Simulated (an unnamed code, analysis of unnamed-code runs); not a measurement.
# Moving an added hole between V sites in VF3 (C2/c), part 3 of 3

Aim: the energy barrier that a trapped hole meets when it moves from one V atom to another one nearby in VF3 (C2/c). The model is a cell of 64 host atoms.

unnamed code; plane-wave PAW DFT, PBEsol+U; relaxation of all atoms of a supercell at fixed charge in a uniform background; PAW set soft_1.

So far. Step 3 (The hole on the first site): The largest changes of the moments are 0.77 μB on V58, -0.02 μB on V49 and -0.02 μB on V9. The largest part sits on the chosen site. Step 4 (The hole on the second site): The largest changes of the moments are 0.77 μB on V26, -0.02 μB on V41 and -0.02 μB on V17. The largest part sits on the chosen site.

**5. Points on the line between the two structures**

Level of this step: plane-wave PAW DFT, PBEsol+U; single point of a supercell at fixed charge in a uniform background; PAW set soft_1 (unnamed code).

All atoms move on the straight line between the two relaxed structures, 1.98 amu^1/2 Å long in mass-weighted terms. Each point starts from the state of the point before, once from either end, so that both localised states can be followed; the midpoint is also started with the carrier shared.

A.x0500/input.yaml reads:

```yaml
crystal:
  lattice:
    - [10.25953923, 0.03798535, 0.03657112]
    - [5.09417331, 8.90561055, 0.04289866]
    - [5.08276584, 2.95328256, 9.05146982]
  atoms:
    - { symbol: V, position: [0.250438, 0.249727, 0.248862], spin: 2.0 }
    - { symbol: V, position: [0.000424, -0.0001, -0.000475], spin: -2.0 }
[... 9 atom lines left out ...]
    - { symbol: F, position: [0.432754, 0.323816, 0.621627] }
[... 1 atom line left out ...]
    - { symbol: F, position: [0.123039, 0.431121, 0.621709] }
[... 4 atom lines left out ...]
    - { symbol: F, position: [0.377811, 0.568692, 0.37736] }
[... 3 atom lines left out ...]
    - { symbol: F, position: [0.06809, 0.675964, 0.377427] }
[... 2 atom lines left out ...]
    - { symbol: V, position: [0.000424, 0.499901, 0.499526], spin: -2.0 }
[... 31 atom lines left out ...]
    - { symbol: V, position: [0.500424, 0.499901, 0.499526], spin: -1.0 }
[... 5 atom lines left out ...]
    - { symbol: F, position: [0.823063, 0.621746, 0.622077] }
total_charge: 1
basis:
  ecutwfc: 420
  xc_grid: 2
hamiltonian:
  xc: pbesol
  hubbard:
    sites: [{ species: V, l: d, u_eff: 5.0 }]
    projectors: ortho-atomic
  pseudopotentials: { kind: paw, paw: { folder: soft_1 }, xc_functional: pbe }
kpoints:
  mp_grid: { grid: [1, 1, 1] }
magnetization:
  spin_polarized: true
  initial_magnetization: 1
  spin_locking: { lock_magnetization: hard }
scf:
  occupations: { method: fermi_dirac, width: 0.01 }
  max_iter: 120
  lower_state_search: "off"
output:
  forces: true
  eigenvalues: true
  eigenstates: { localisation: true }
  write_density: true
  write_potential: true
  volumetric_format: npy
checkpoint:
  read: "../A.x0375.run"
  write: "../A.x0500.run"
  compress: false
  write_wavefunctions: true
  write_every: 100000
```

Launch:

```console
$ dft run input.yaml --threads 4 --pin off --max-ram 17899MiB --backend cpu --events-out ev --progress --plain --runs-dir out
```

Numbers of over 12 decimals in the logs are rounded to 6 here.

The log of the run:

```text
[...]
Warning: the atoms were moved onto the symmetric positions of the space group found under crystal.symmetry.tolerance 1.0e-5 (fractional; [...]
Warning: checkpoint.read: the run can stay near the saved state's solution: 56 site(s) moved relative to the saved geometry (max |Δs| = 1.731e-3 fractional); [...]
[...]
Crystal: 64 atoms, lattice volume = 822.862 Å³
Basis set: ecut = 420 eV, 16029 PW (Γ), exchange–correlation on 144×144×150 points (8 copies of the dense FFT grid, shifted against one another)
Bands: 336, of which v1, the nominal top of the filled ones, is band 272 counted from 1 (271 counted from 0)
Symmetry: 2 space group operations
[...]
k-points: 1
[...]
Starting moments: Σ|m| = 31 μB on 16 of 64 sites; this step starts from the density that it was given
[...]
iter 1 solved again at ethr=1.83e-6 eV; its pass at ethr=3.10e-3 eV (dr2=9.93e-3 eV) is discarded
[...]
SCF iter  47: F=—  HF=-84597.104995 eV  |F-HF|=—  |Δ(HF+E_count)|=   6.01e-4  Δρ=2.31e-4 (↑4.31e-5 ↓2.31e-4)  dr2=5.63e-4  dr2_m=1.23e-4  M=1.000 μB ∫|m|=31.701 μB  ethr=5.65e-10  ⟨swp⟩=5.5  Hψ=3601  notcnv=0
[...]
iteration 47: the SCF's residuals had fallen too slowly under its mixing. It goes on by minimising its free energy, and can end on another state than longer mixing would; [...]
SCF iter  48: F=—  HF=-84597.105060 eV  |F-HF|=—  |Δ(HF+E_count)|=   6.47e-5  Δρ=6.92e-5 (↑3.93e-5 ↓6.92e-5)  dr2=1.37e-4  dr2_m=5.06e-6  M=1.000 μB ∫|m|=31.702 μB  ethr=5.65e-10  ⟨swp⟩=8.0  Hψ=3702  notcnv=0
[...]
SCF iter  60: F=-84597.114071 eV  HF=-84597.114071 eV  |F-HF|=2.62e-8  |Δ(HF+E_count)|=  1.46e-11  Δρ=1.29e-6 (↑1.03e-6 ↓1.29e-6)  dr2=3.04e-8  dr2_m=2.63e-9  M=1.000 μB ∫|m|=31.826 μB  ethr=5.60e-12  ⟨swp⟩=5.5  Hψ=4150  notcnv=0
SCF 1 converged in 60 iterations: F = -84597.114071 eV  dr2 = 3.04e-8
[...]
SCF converged after 60 iterations
Stability not told: the SCF's own minimisation came to no verdict on its close; the lowest value that the minimisation read is 5.5e-3 (residual 1.7e-2): no lower mode is shown, and none is ruled out
Magnetization: 1.0000 μB (272.0000 up, 271.0000 down)
Absolute magnetization: 31.8319 μB (∫|ρ↑−ρ↓|, with the PAW one-centre terms)
[...]
Per-site moments (μB) at R_I (Å): [(1.532838, 0.801171), (-1.533791, 0.802802), (0.000337136, 0.801697), [... 61 left out ...]
Free energy (F): -84597.114071 eV
[...]
Internal energy: -84597.113588 eV  (E = F + TS)
E sigma→0 (E₀):  -84597.113830 eV
Entropy (-TS):   -0.000482 eV (-0.008 meV/atom)
Fermi energy:    3.739595 (↑ 4.872605, ↓ 3.739595) eV
[...]
--- Forces (eV/Å), atoms counted from 1 ---
  atom   1  V     -0.00773136    -0.00000845    -0.02127761
  atom   2  V      0.00000000     0.00000000     0.00000000
  [... 2 atoms left out ...]
  atom   5  F      0.00241109     0.09315109     0.07359406
  [... 3 atoms left out ...]
  atom   9  V     -0.06566073    -0.00052044    -0.01407056
  [... 2 atoms left out ...]
  atom  12  F      0.01170070     0.14650515    -0.06825455
  [... 1 atom left out ...]
  atom  14  F      0.13659761    -0.06260254     0.05597420
  [... 2 atoms left out ...]
  atom  17  V      0.05946918     0.00250238     0.01375268
  [... 1 atom left out ...]
  atom  19  F     -0.12662251     0.06134051    -0.05097382
  [... 3 atoms left out ...]
  atom  23  F     -0.00462627    -0.14348537     0.06292390
  [... 2 atoms left out ...]
  atom  26  V      0.00000000     0.00000000     0.00000000
  [... 5 atoms left out ...]
  atom  32  F     -0.00276457    -0.09308461    -0.07472551
  [... 25 atoms left out ...]
  atom  58  V      0.00000000     0.00000000     0.00000000
  [... 6 atoms left out ...]
  max |Σ_I F_I| component: 1.11e-16 eV/Å
--- Band table (eV) ---
[...]
Occupation matrices written to <dir>
```

Elapsed: 5.5 min, on 4 threads of Arm Neoverse V2, shared host; peak memory 2.2 GiB; 21 min of CPU time.

Reading the cycles: dr2 is the Hartree energy of the density residual (eV), the measure of convergence; HF is the Harris–Foulkes estimate of the energy, which meets the free energy F at convergence.

States next to the filling edge at the first k-point, on the run's own zero (eigenstates.tsv). The participation number counts the atoms that a state is spread over, of 64; bands count from 0.

```
spin  band  energy (eV)  occupation  participation  largest share on  share
down   265        3.121        1.00            7.3               V10   0.25
down   266        3.160        1.00           10.4               V42   0.16
down   267        3.210        1.00           11.7               V34   0.17
down   268        3.246        1.00            8.0                V2   0.24
down   269        3.255        1.00            7.0                V2   0.26
down   270        3.683        1.00            4.0               V26   0.35
down   271        3.796        0.00            4.1               V58   0.34
down   272        5.961        0.00            2.8               V58   0.52
down   273        5.998        0.00            2.7               V26   0.52
down   274        6.728        0.00            7.3               V50   0.19
down   275        6.850        0.00            5.4               V18   0.27
  up   266        3.127        1.00           19.8               V17   0.09
  up   267        3.128        1.00           16.5                V1   0.12
  up   268        3.138        1.00           21.6               V25   0.08
  up   269        3.143        1.00           22.9               V25   0.07
  up   270        3.148        1.00           11.2                V1   0.14
  up   271        3.164        1.00           19.3                V1   0.10
  up   272        6.577        0.00           14.1               V17   0.10
  up   273        6.744        0.00            5.9               V17   0.21
  up   274        6.783        0.00            5.6               V17   0.22
  up   275        6.793        0.00           11.4               V25   0.13
  up   276        6.802        0.00            5.4                V9   0.23
```

Under PBEsol+U (5 eV) at the zone centre alone, the highest filled state is spin down, spread over 4 of 64 atoms, and the lowest empty one, 0.11 eV above it, is spin down, spread over 4 of 64 atoms.

Spin density in the ac plane at fractional y = 0.500, through the centre, with atoms of V within 0.45 Å of it.

Values in e/Å³, 13 rows by 16 columns, each cell a mean:
```
-0.9 -0.5  0.0  0.0  0.0  0.0  0.0 -0.3 -0.9 -0.5  0.0  0.0  0.0  0.0  0.0 -0.3
 0.0  0.0  0.0  0.0  0.0  0.0  0.0  0.0  0.0  0.0  0.0  0.0  0.0  0.0  0.0  0.0
 0.0  0.0  0.0  0.0  0.0  0.0  0.0  0.0  0.0  0.0  0.0  0.0  0.0  0.0  0.0  0.0
 0.0  0.0  0.0  0.0  0.0  0.0  0.0  0.0  0.0  0.0  0.0  0.0  0.0  0.0  0.0  0.0
 0.0  0.0  0.0  0.0  0.0  0.0  0.0  0.0  0.0  0.0  0.0  0.0  0.0  0.0  0.0  0.0
-0.3  0.0  0.0  0.0  0.0  0.0 -0.1 -0.3 -0.3  0.0  0.0  0.0  0.0  0.0 -0.1 -0.3
-1.2 -0.3  0.0  0.0  0.0  0.0 -0.1 -0.8 -1.2 -0.3  0.0  0.0  0.0  0.0 -0.1 -0.8
-0.1 -0.1  0.0  0.0  0.0  0.0  0.0 -0.1 -0.1 -0.1  0.0  0.0  0.0  0.0  0.0 -0.1
 0.0  0.0  0.0  0.0  0.0  0.0  0.0  0.0  0.0  0.0  0.0  0.0  0.0  0.0  0.0  0.0
 0.0  0.0  0.0  0.0  0.0  0.0  0.0  0.0  0.0  0.0  0.0  0.0  0.0  0.0  0.0  0.0
 0.0  0.0  0.0  0.0  0.0  0.0  0.0  0.0  0.0  0.0  0.0  0.0  0.0  0.0  0.0  0.0
 0.0  0.0  0.0  0.0  0.0  0.0 -0.1 -0.1  0.0  0.0  0.0  0.0  0.0  0.0 -0.1 -0.1
-1.0 -0.1  0.0  0.0  0.0  0.0 -0.2 -1.1 -1.0 -0.1  0.0  0.0  0.0  0.0 -0.2 -1.1
```
Columns run along a (10.3 Å), rows up along c (10.8 Å). Atoms in or near the plane, at fractional coordinates: V at (0.00, 0.00), V at (0.00, 0.50), V at (0.50, 0.00), V at (0.50, 0.50).

Electrostatic potential energy in the ac plane at fractional y = 0.500, through the centre, with atoms of V within 0.45 Å of it. With pseudopotentials it is smooth inside the atoms' cores, unlike the true potential.

Ten even steps from '_' (-38 eV) to '@' (11 eV), each cell a mean:
```
____..**%%@@@@@@@@@@@@%%**..______==%%@@@@@@@@@@@@@@##--__
::..--##%%@@@@@@@@@@%%**##**--..::++%%@@@@@@@@@@@@##**##++
######%%@@@@@@@@@@@@%%++++%%%%######%%@@@@@@@@@@@@##==**%%
@@@@@@@@@@@@@@@@@@@@@@@@%%@@@@@@@@@@@@@@@@@@@@@@@@@@%%%%@@
@@@@@@@@@@@@@@@@@@@@@@@@@@@@@@@@@@@@@@@@@@@@@@@@@@@@@@@@@@
@@@@@@@@@@@@@@@@@@@@@@@@@@@@@@@@@@@@@@@@@@@@@@@@@@@@@@@@@@
@@@@@@@@@@@@@@@@@@@@@@@@@@@@@@@@@@@@@@@@@@@@@@@@@@@@@@@@@@
@@@@@@@@@@@@@@@@@@@@@@@@@@@@@@@@@@@@@@@@@@@@@@@@@@@@@@@@@@
@@%%**##@@@@@@@@@@@@@@%%%%%%%%@@##**%%@@@@@@@@@@@@%%%%%%%%
**##++==%%@@@@@@@@@@%%##++==++####==**@@@@@@@@@@@@%%**++++
..==####%%@@@@@@@@@@%%**::____::**####@@@@@@@@@@@@%%==____
____==%%@@@@@@@@@@@@@@##::______..**%%@@@@@@@@@@@@%%++____
____..**%%@@@@@@@@@@@@%%**..______==%%@@@@@@@@@@@@%%##--__
::..--**%%@@@@@@@@@@%%******--....++%%@@@@@@@@@@@@****##++
######%%%%@@@@@@@@@@%%++++%%%%######%%@@@@@@@@@@@@##==**%%
@@@@@@@@@@@@@@@@@@@@@@@@%%@@@@@@@@@@@@@@@@@@@@@@@@@@%%%%@@
@@@@@@@@@@@@@@@@@@@@@@@@@@@@@@@@@@@@@@@@@@@@@@@@@@@@@@@@@@
@@@@@@@@@@@@@@@@@@@@@@@@@@@@@@@@@@@@@@@@@@@@@@@@@@@@@@@@@@
@@@@@@@@@@@@@@@@@@@@@@@@@@@@@@@@@@@@@@@@@@@@@@@@@@@@@@@@@@
@@@@@@@@@@@@@@@@@@@@@@@@@@@@@@@@@@@@@@@@@@@@@@@@@@@@@@@@@@
@@%%**##@@@@@@@@@@@@@@%%%%%%@@@@##**%%@@@@@@@@@@@@@@%%%%%%
**%%**==%%@@@@@@@@@@@@##**==++####++**@@@@@@@@@@@@%%##++++
..==##%%%%@@@@@@@@@@%%##::____::**##%%@@@@@@@@@@@@%%==..__
____==%%@@@@@@@@@@@@@@##::______..**%%@@@@@@@@@@@@%%++____
```
Columns run along a (10.3 Å; values clipped at the 3rd and 97th percentile), rows up along c (10.8 Å). Atoms in or near the plane, at fractional coordinates: V at (0.00, 0.00), V at (0.00, 0.50), V at (0.50, 0.00), V at (0.50, 0.50).

Valence density in the ac plane at fractional y = 0.500, through the centre, with atoms of V within 0.45 Å of it. It is the smooth field of the valence electrons, not physical close to the nuclei.

Ten steps, logarithmic in the rise over the least value, from '_' (0 e/Å³) to '@' (14 e/Å³), each cell a mean:
```
@@%%**::__________..::::--**%%@@##==..________..::::::==##
++**==::..________::======--++**++--..________..--====----
::::::....________..--++++--::..::::....________::==++==--
..__........________..--==--::..........________..::--==::
________....____________......______....____________......
__________________________________________________________
__________________________________________________________
..::::..__________......____....::::..__________......____
::--====::__________..........--====--..________..........
::--++++==..________..::::------==++++--..________..::----
##==--==--::__________::++####**--====--..________..--**##
@@%%==::::..________..::++%%@@@@**::::..__________..--##@@
@@%%**::..________..::----**%%@@##==..________..::----==##
++**==::..________::==++==--++**++--..________..--==++--==
::::::::..________..--++++==::::::::....________::==++==--
..__........________..------::..........__________::----::
______......____________......______....____________......
__________________________________________________________
__________________________________________________________
..::::..__________......____..::::::..__________......____
::--====::__________..........::====--..________..........
::--++++==::________..::::----::==++++--..________..::----
##==--==--::________..::++####**----==--..________..==**##
@@%%==::....________..::++%%@@@@**::....__________..--##@@
```
Columns run along a (10.3 Å), rows up along c (10.8 Å). Atoms in or near the plane, at fractional coordinates: V at (0.00, 0.00), V at (0.00, 0.50), V at (0.50, 0.00), V at (0.50, 0.50).

Free energies from the first end:

```
started from  fraction  energy (eV)  moment change on V58 (μB)  on V26 (μB)
  first site         0        0.000                       0.77         0.01
  first site     0.125        0.030                       0.76         0.01
  first site      0.25        0.118                       0.76         0.02
  first site     0.375        0.264                       0.75         0.03
  first site       0.5        0.452                       0.31         0.31
  first site     0.625        0.264                       0.03         0.75
 second site     0.875        0.030                       0.01         0.76
 second site      0.75        0.118                       0.02         0.76
 second site     0.625        0.264                       0.03         0.75
 second site       0.5        0.452                       0.31         0.31
 second site     0.375        0.264                       0.75         0.03
      shared       0.5        0.452                       0.31         0.31
 second site         1        0.000                       0.01         0.77
```

**6. Results**

| Item | Value |
| --- | --- |
| distance of the two sites without the carrier | 5.13 Å |

What this shows: The highest point of the line lies 0.45 eV above the first end, but there the hole is shared along a chain of sites and their images, so this is no barrier of a single pair, which may be higher, and the image-charge term need not cancel. The second site lies about half a repeat away: the first meets it and its image at 5.13 and 5.13 Å, so the cell models a chain, and nothing is concluded on the coupling of a single pair. A shorter hop, 3.72 Å to V33 (opposite spin), was not computed. No run compares the localised hole with one spread in the band, so its binding is unknown. The magnetic order was assumed and need not be the ground state. The total moment is locked, so a carrier of the other spin direction was not tried. The program's search for lower electronic states was switched off in all runs, so that each state is followed; none is shown to be the lowest at its structure. No image-charge correction is applied; it nearly cancels along the line while the charge stays localised. Limits: sampling at the zone centre alone can move energies of charged and open-shell states by tenths of an eV or more in cells of this size; gap and trapping depend on the U chosen (V d 5.0 eV).

[Logs are printed without paths, hosts, clocks, repeated set-up lines and the standing remarks that a program may print on its own settings, such as how far it seeks lower states.]

[Hosts, paths, dates, database ids (printed as entryN), source tags and the programs' standing remarks are cut or masked in the printed files.]
